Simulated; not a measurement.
# Charge state +2 of Ga_i (6-fold void) in AlGaN2 (P3m1), part 2 of 2

One charge state (+2) of a self-interstitial in AlGaN2 (P3m1), run in a cell of 72 host atoms with 1 Ga put in.

Plane-wave PAW DFT, PBEsol; relaxation and single points of a defect supercell at fixed charge in a uniform background.

So far: Set-up; Geometry, PBEsol.

## Step 3: Levels and charges at this geometry

Level of this step: plane-wave PAW DFT, PBEsol; single point of a charged defect supercell on the structure relaxed with PBEsol.

Defect states can disperse in a cell of this size, so the energy is taken again at a 2×2×2 shifted mesh, on the relaxed structure. This run also reports how far each state near the gap is spread, and the spin density at the nuclei.

The sampling is now a 2×2×2 shifted mesh.

The input, qp2_M1.point/input.yaml:

```yaml
crystal:
  checkpoint: "../qp2_M1.relax.run"
  host: checkpoint
total_charge: 2
basis:
  ecutwfc: 420
  xc_grid: 2
hamiltonian:
  xc: pbesol
kpoints:
  mp_grid: { grid: [2, 2, 2], shift: [0.5, 0.5, 0.5] }
magnetization:
  spin_polarized: true
  initial_magnetization: 1
  spin_locking: { lock_magnetization: hard }
scf:
  occupations: { method: fermi_dirac, width: 0.01 }
  max_iter: 80
output:
  forces: true
  eigenvalues: true
  charged_corrections:
    epsilon: [5.11, 5.11, 5.28]
    static_epsilon: [9.11, 9.11, 10.27]
    defect_position: [0.111111, 0.222222, 0.152244]
  eigenstates: { localisation: true }
  populations: true
  efg: {}
checkpoint:
  read: "../qp2_M1.relax.run"
  write: "../qp2_M1.point.run"
  compress: false
  write_wavefunctions: false
  write_every: 100000
```

Run with:

```bash
$ dft run input.yaml --threads 4 --pin off --max-ram 7536MiB --backend cpu --events-out ev --progress --plain --runs-dir out
```

Numbers of over 12 decimals in the logs are rounded to 6 here.

What it wrote:

```text
[...]
crystal.checkpoint: the structure is that of <dir>, a `relax` run, at its step 9: its result, under pbesol at a charge of 2 e; 73 atoms read, 0 with a starting moment; crystal.structure_sha256 for this input is
[...]
Crystal: 73 atoms, lattice volume = 786.622 Å³
Basis set: ecut = 420 eV, 15335 PW (Γ), exchange–correlation on 128×128×144 points (8 copies of the dense FFT grid, shifted against one another)
Bands: 313, of which v1, the nominal top of the filled ones, is band 240 counted from 1 (239 counted from 0)
Symmetry: 1 space group operations
[...]
k-points: 4 of 8 (time reversal used)
[...]
Stability of the state it starts from, as read at its close in the collinear treatment: not read negative (Ritz values of 1 − χ₀K, real part plus size of imaginary part, from 1.1 to 1.4, by its mixing steps under no symmetry); [...]
Starting moments: Σ|m| = 1 μB on 73 of 73 sites; this step starts from the density that it was given
[...]
iter 1 solved again at ethr=6.20e-6 eV; its pass at ethr=3.10e-3 eV (dr2=2.97e-2 eV) is discarded
[...]
SCF iter   8: F=-94275.373353 eV  HF=-94275.373353 eV  |F-HF|=2.94e-9  |Δ(HF+E_count)|=   5.59e-9  Δρ=7.10e-7 (↑7.10e-7 ↓6.98e-7)  dr2=1.19e-8  dr2_m=1.70e-10  M=1.000 μB ∫|m|=1.119 μB  ethr=2.09e-11  ⟨swp⟩=6.5  Hψ=7831  notcnv=0
SCF 1 converged in 8 iterations: F = -94275.373353 eV  dr2 = 1.19e-8
[...]
SCF converged after 8 iterations
[...]
Magnetization: 1.0000 μB (240.0000 up, 239.0000 down)
Absolute magnetization: 1.0900 μB (∫|ρ↑−ρ↓|, with the PAW one-centre terms)
[...]
Per-site moments (μB) at R_I (Å): [(0.00222967, 0.772058), (0.00856647, 0.763915), (0.091419, 0.779335), [... 70 left out ...]
Free energy (F): -94275.373353 eV
[...]
Internal energy: -94275.373353 eV  (E = F + TS)
E sigma→0 (E₀):  -94275.373353 eV
Fermi energy:    10.831278 (↑ 11.483088, ↓ 9.801725) eV
[...]
--- Forces (eV/Å), atoms counted from 1 ---
  atom   1  Al     0.02162223    -0.02450189     0.01154693
  atom   2  Ga     0.01431882    -0.01319973     0.03591054
  atom   3  N     -0.08279806     0.03903111    -0.03579383
  [... 6 atoms left out ...]
  atom  10  Ga    -0.00068634     0.02099424     0.02352986
  atom  11  N     -0.02796346    -0.02556226    -0.01201698
  atom  12  N      0.02336937    -0.00452069     0.00945709
  atom  13  Al     0.01033268    -0.01166755    -0.00431389
  [... 22 atoms left out ...]
  atom  36  N     -0.03507507    -0.06473224    -0.00946146
  [... 13 atoms left out ...]
  atom  50  Ga    -0.00718028    -0.00981951     0.01720585
  atom  51  N      0.01029446     0.04095886    -0.00723611
  [... 21 atoms left out ...]
  atom  73  Ga    -0.00330829     0.00012708    -0.00953463
  max |Σ_I F_I| component: 1.07e-4 eV/Å
--- PAW observables at the nuclei: V_zz in 10²¹ V/m², potentials from the cell's mean, atoms counted from 1 ---
  [... 2 lines on atoms farther from the defect left out ...]
  atom   2  Ga V_zz =   +17.617890   η = 0.3081   by run symmetry: allowed
            electrostatic potential = -4133.196116 V   contact ρ = 187035.535068 e/Å³   contact ρ_s (e/Å³): all electrons -0.188238, valence -0.180919
  atom   3  N  V_zz =    +2.310356   η = 0.8020   by run symmetry: allowed
[...]
atom  10  Ga V_zz =   +11.013626   η = 0.6786   by run symmetry: allowed
[...]
atom  11  N  V_zz =    +1.994362   η = 0.8923   by run symmetry: allowed
[...]
atom  12  N  V_zz =    -1.960915   η = 0.7267   by run symmetry: allowed
[...]
atom  13  Al V_zz =    -2.386606   η = 0.9686   by run symmetry: allowed
[...]
atom  36  N  V_zz =    -2.125550   η = 0.8897   by run symmetry: allowed
[...]
atom  50  Ga V_zz =   +11.041650   η = 0.6787   by run symmetry: allowed
[...]
atom  51  N  V_zz =    +1.992839   η = 0.8934   by run symmetry: allowed
[...]
atom  73  Ga V_zz =    -7.986782   η = 0.6848   by run symmetry: allowed
[...]
F Makov-Payne    = n/a  (the rows are of the electrons' constant alone; dft place-levels tells what screens the charge)
[...]
--- Band table (eV; the first three rows and the last of 8) ---
[...]
[... further k-points left out ...]
--- Löwdin populations: 73 sites ---
  site symbol       q [e]    m [muB]
     0     Al      1.8736     0.0054
     1     Ga     12.2763     0.0291
     2      N      5.8730     0.1141
  [... 6 atoms left out ...]
     9     Ga     12.2500     0.0010
    10      N      5.8448     0.0491
    11      N      5.7617     0.0477
    12     Al      1.8773    -0.0016
  [... 22 atoms left out ...]
    35      N      5.7507     0.1264
  [... 13 atoms left out ...]
    49     Ga     12.2498     0.0010
    50      N      5.8448     0.0489
  [... 21 atoms left out ...]
    72     Ga     12.5172     0.3248
  spilling = 0.003891 (of n_electrons = 479.000000)
```

Run time: 3.1 min. Hardware: 4 threads of Arm Neoverse V1, shared host; peak memory 4.9 GiB; 12 min of CPU time.

Under PBEsol at a 2×2×2 shifted mesh the largest force component on this structure is 0.08 eV/Å.

From eigenstates.tsv, first k-point; energies on the run's zero. The participation number counts the atoms that a state is spread over, of 73; bands count from 0.

| spin | band | energy (eV) | occupation | participation | largest share on | share |
| --- | --- | --- | --- | --- | --- | --- |
| down | 233 | 8.093 | 1.00 | 42.2 | N8 | 0.05 |
| down | 234 | 8.152 | 1.00 | 29.5 | N20 | 0.08 |
| down | 235 | 8.227 | 1.00 | 39.9 | N56 | 0.06 |
| down | 236 | 8.263 | 1.00 | 36.8 | N32 | 0.06 |
| down | 237 | 8.358 | 1.00 | 39.1 | N24 | 0.06 |
| down | 238 | 8.452 | 1.00 | 37.8 | N72 | 0.05 |
| down | 239 | 11.125 | 0.00 | 8.7 | Ga73 | 0.27 |
| down | 240 | 12.822 | 0.00 | 44.4 | Ga2 | 0.06 |
| down | 241 | 12.920 | 0.00 | 38.7 | Ga2 | 0.07 |
| down | 242 | 13.080 | 0.00 | 47.6 | Ga73 | 0.06 |
| down | 243 | 13.352 | 0.00 | 52.8 | Ga2 | 0.04 |
| up | 234 | 8.137 | 1.00 | 28.1 | N20 | 0.08 |
| up | 235 | 8.204 | 1.00 | 40.3 | N56 | 0.05 |
| up | 236 | 8.237 | 1.00 | 37.1 | N32 | 0.07 |
| up | 237 | 8.344 | 1.00 | 38.1 | N24 | 0.06 |
| up | 238 | 8.437 | 1.00 | 35.6 | N72 | 0.06 |
| up | 239 | 10.661 | 1.00 | 8.6 | Ga73 | 0.27 |
| up | 240 | 12.729 | 0.00 | 25.5 | Ga2 | 0.12 |
| up | 241 | 12.841 | 0.00 | 43.3 | N11 | 0.06 |
| up | 242 | 13.019 | 0.00 | 52.6 | Ga73 | 0.05 |
| up | 243 | 13.322 | 0.00 | 53.6 | Al37 | 0.04 |
| up | 244 | 13.515 | 0.00 | 56.0 | Al5 | 0.04 |

Under PBEsol at the first k-point of a 2×2×2 shifted mesh, the highest filled state is spin up, spread over 9 of 73 atoms, and the lowest empty one, 0.46 eV above it, is spin down, spread over 9 of 73 atoms.

Löwdin populations of the atoms near the centre, and their excess over far atoms of the same element, which can also hold differences between inequivalent host sites (the log counts sites from 0):

| atom | distance from the centre (Å) | electrons | excess |
| --- | --- | --- | --- |
| Ga73 | 0.32 | 12.517 | 0.273 |
| N11 | 2.01 | 5.845 | -0.004 |
| N51 | 2.01 | 5.845 | -0.004 |
| N3 | 2.21 | 5.873 | 0.024 |
| Ga10 | 2.23 | 12.250 | 0.005 |
| Ga50 | 2.24 | 12.250 | 0.005 |
| Ga2 | 2.45 | 12.276 | 0.032 |
| N12 | 2.51 | 5.762 | -0.087 |

The largest moments in the atoms' spheres: N36 0.10, N4 0.10, Ga73 0.09, N3 0.09, N11 0.04, N51 0.04 μB.

Isotropic hyperfine couplings from the contact spin densities (Fermi contact term with core polarisation, no dipolar part), the largest:

| atom | isotope | distance from the centre (Å) | contact spin density (e/Å³) | A (MHz) |
| --- | --- | --- | --- | --- |
| Ga73 | 69Ga | 0.32 | 23.4 | 3729.8 |
| Ga10 | 69Ga | 2.23 | -0.274 | -43.7 |
| Ga50 | 69Ga | 2.24 | -0.273 | -43.5 |
| N4 | 14N | 2.59 | 0.670 | 32.1 |
| N36 | 14N | 2.59 | 0.669 | 32.1 |
| Ga2 | 69Ga | 2.45 | -0.188 | -30.0 |
| N3 | 14N | 2.21 | 0.451 | 21.6 |
| Al45 | 27Al | 3.96 | 0.110 | 19.0 |
| Al53 | 27Al | 3.96 | 0.110 | 18.9 |
| N11 | 14N | 2.01 | 0.384 | 18.4 |

From the caveats of place-levels on the PBEsol run of this state at a 2×2×2 shifted mesh, each cut to its opening words:

- charge +2 (1 μB): it parts from the run at its places by a charge that spreads by about 2 Å along one vector (1.4 Å or more is wide), by its potential at epsilon [5.11, 5.11, [...]
- charge +2 (1 μB): its displacements don't fall off away from the defect: farther atoms stand 0.04 Å off the host's places

## Step 4: Outcome

```yaml
charge: +2
total_moment: 1.00 μB, locked in the input
energy_gained_in_the_first_finished_relaxation_of_this_state_as_set_up: 6.01 eV, from the start as set up
largest_displacement_from_the_places_given_at_the_start: 0.66 Å
neighbours_of_ga73: N 1.89, N 2.06, N 2.06, Ga 2.38, Ga 2.45, Ga 2.46, Al 2.47, Al 2.47 Å
correction_by_place_levels_image_charge_and_alignment_pbesol: 1.46 eV
highest_filled_state_at_the_first_k_point: spin up, spread over 9 of 73 atoms
lowest_empty_state_at_the_first_k_point: 0.46 eV above it, spin down, spread over 9 of 73 atoms
largest_contact_hyperfine_coupling: 3730 MHz (69Ga, Ga73)
```

At charge +2 the cell relaxes by 6.01 eV from its start (a figure that depends in part on that start) in its first finished relaxation; after the last one (PBEsol) atoms stand up to 0.66 Å from the places given at the start; at the first k-point the highest filled state is spread over 9 of 73 atoms and the lowest empty one lies 0.46 eV above it. place-levels (PBEsol) holds charge +2 at 1 μB, and puts (+3/+2) at 1.15 eV and (+2/+1) at 1.39 eV above the valence top, with a gap of 2.82 eV. The energy fell by 6.015 eV from the randomly displaced start; against the sites as typed, Ga2 ends farthest off, by 0.66 Å, once the mean shift is taken out. Against a neutral run at the same places, place-levels reads the difference in charge as wide (1.98 Å where it is widest against the cell, wide from 1.42 Å); the carrier so read can be that of either run. What this leaves open: PBEsol makes the gap too small and tends to spread out bound carriers.

[Logs are printed without paths, hosts, clocks, repeated set-up lines and the standing remarks that a program may print on its own settings, such as how far it seeks lower states.]

[Hosts, paths, dates, database ids (printed as entryN), source tags and the programs' standing remarks are cut or masked in the printed files.]

[A defect's name tells the site on which it was built; relaxed atoms can leave that site.]

[For some hosts the program warned that the k-mesh of the response run may be too coarse for force constants and the static dielectric constant; such warnings are not shown here.]
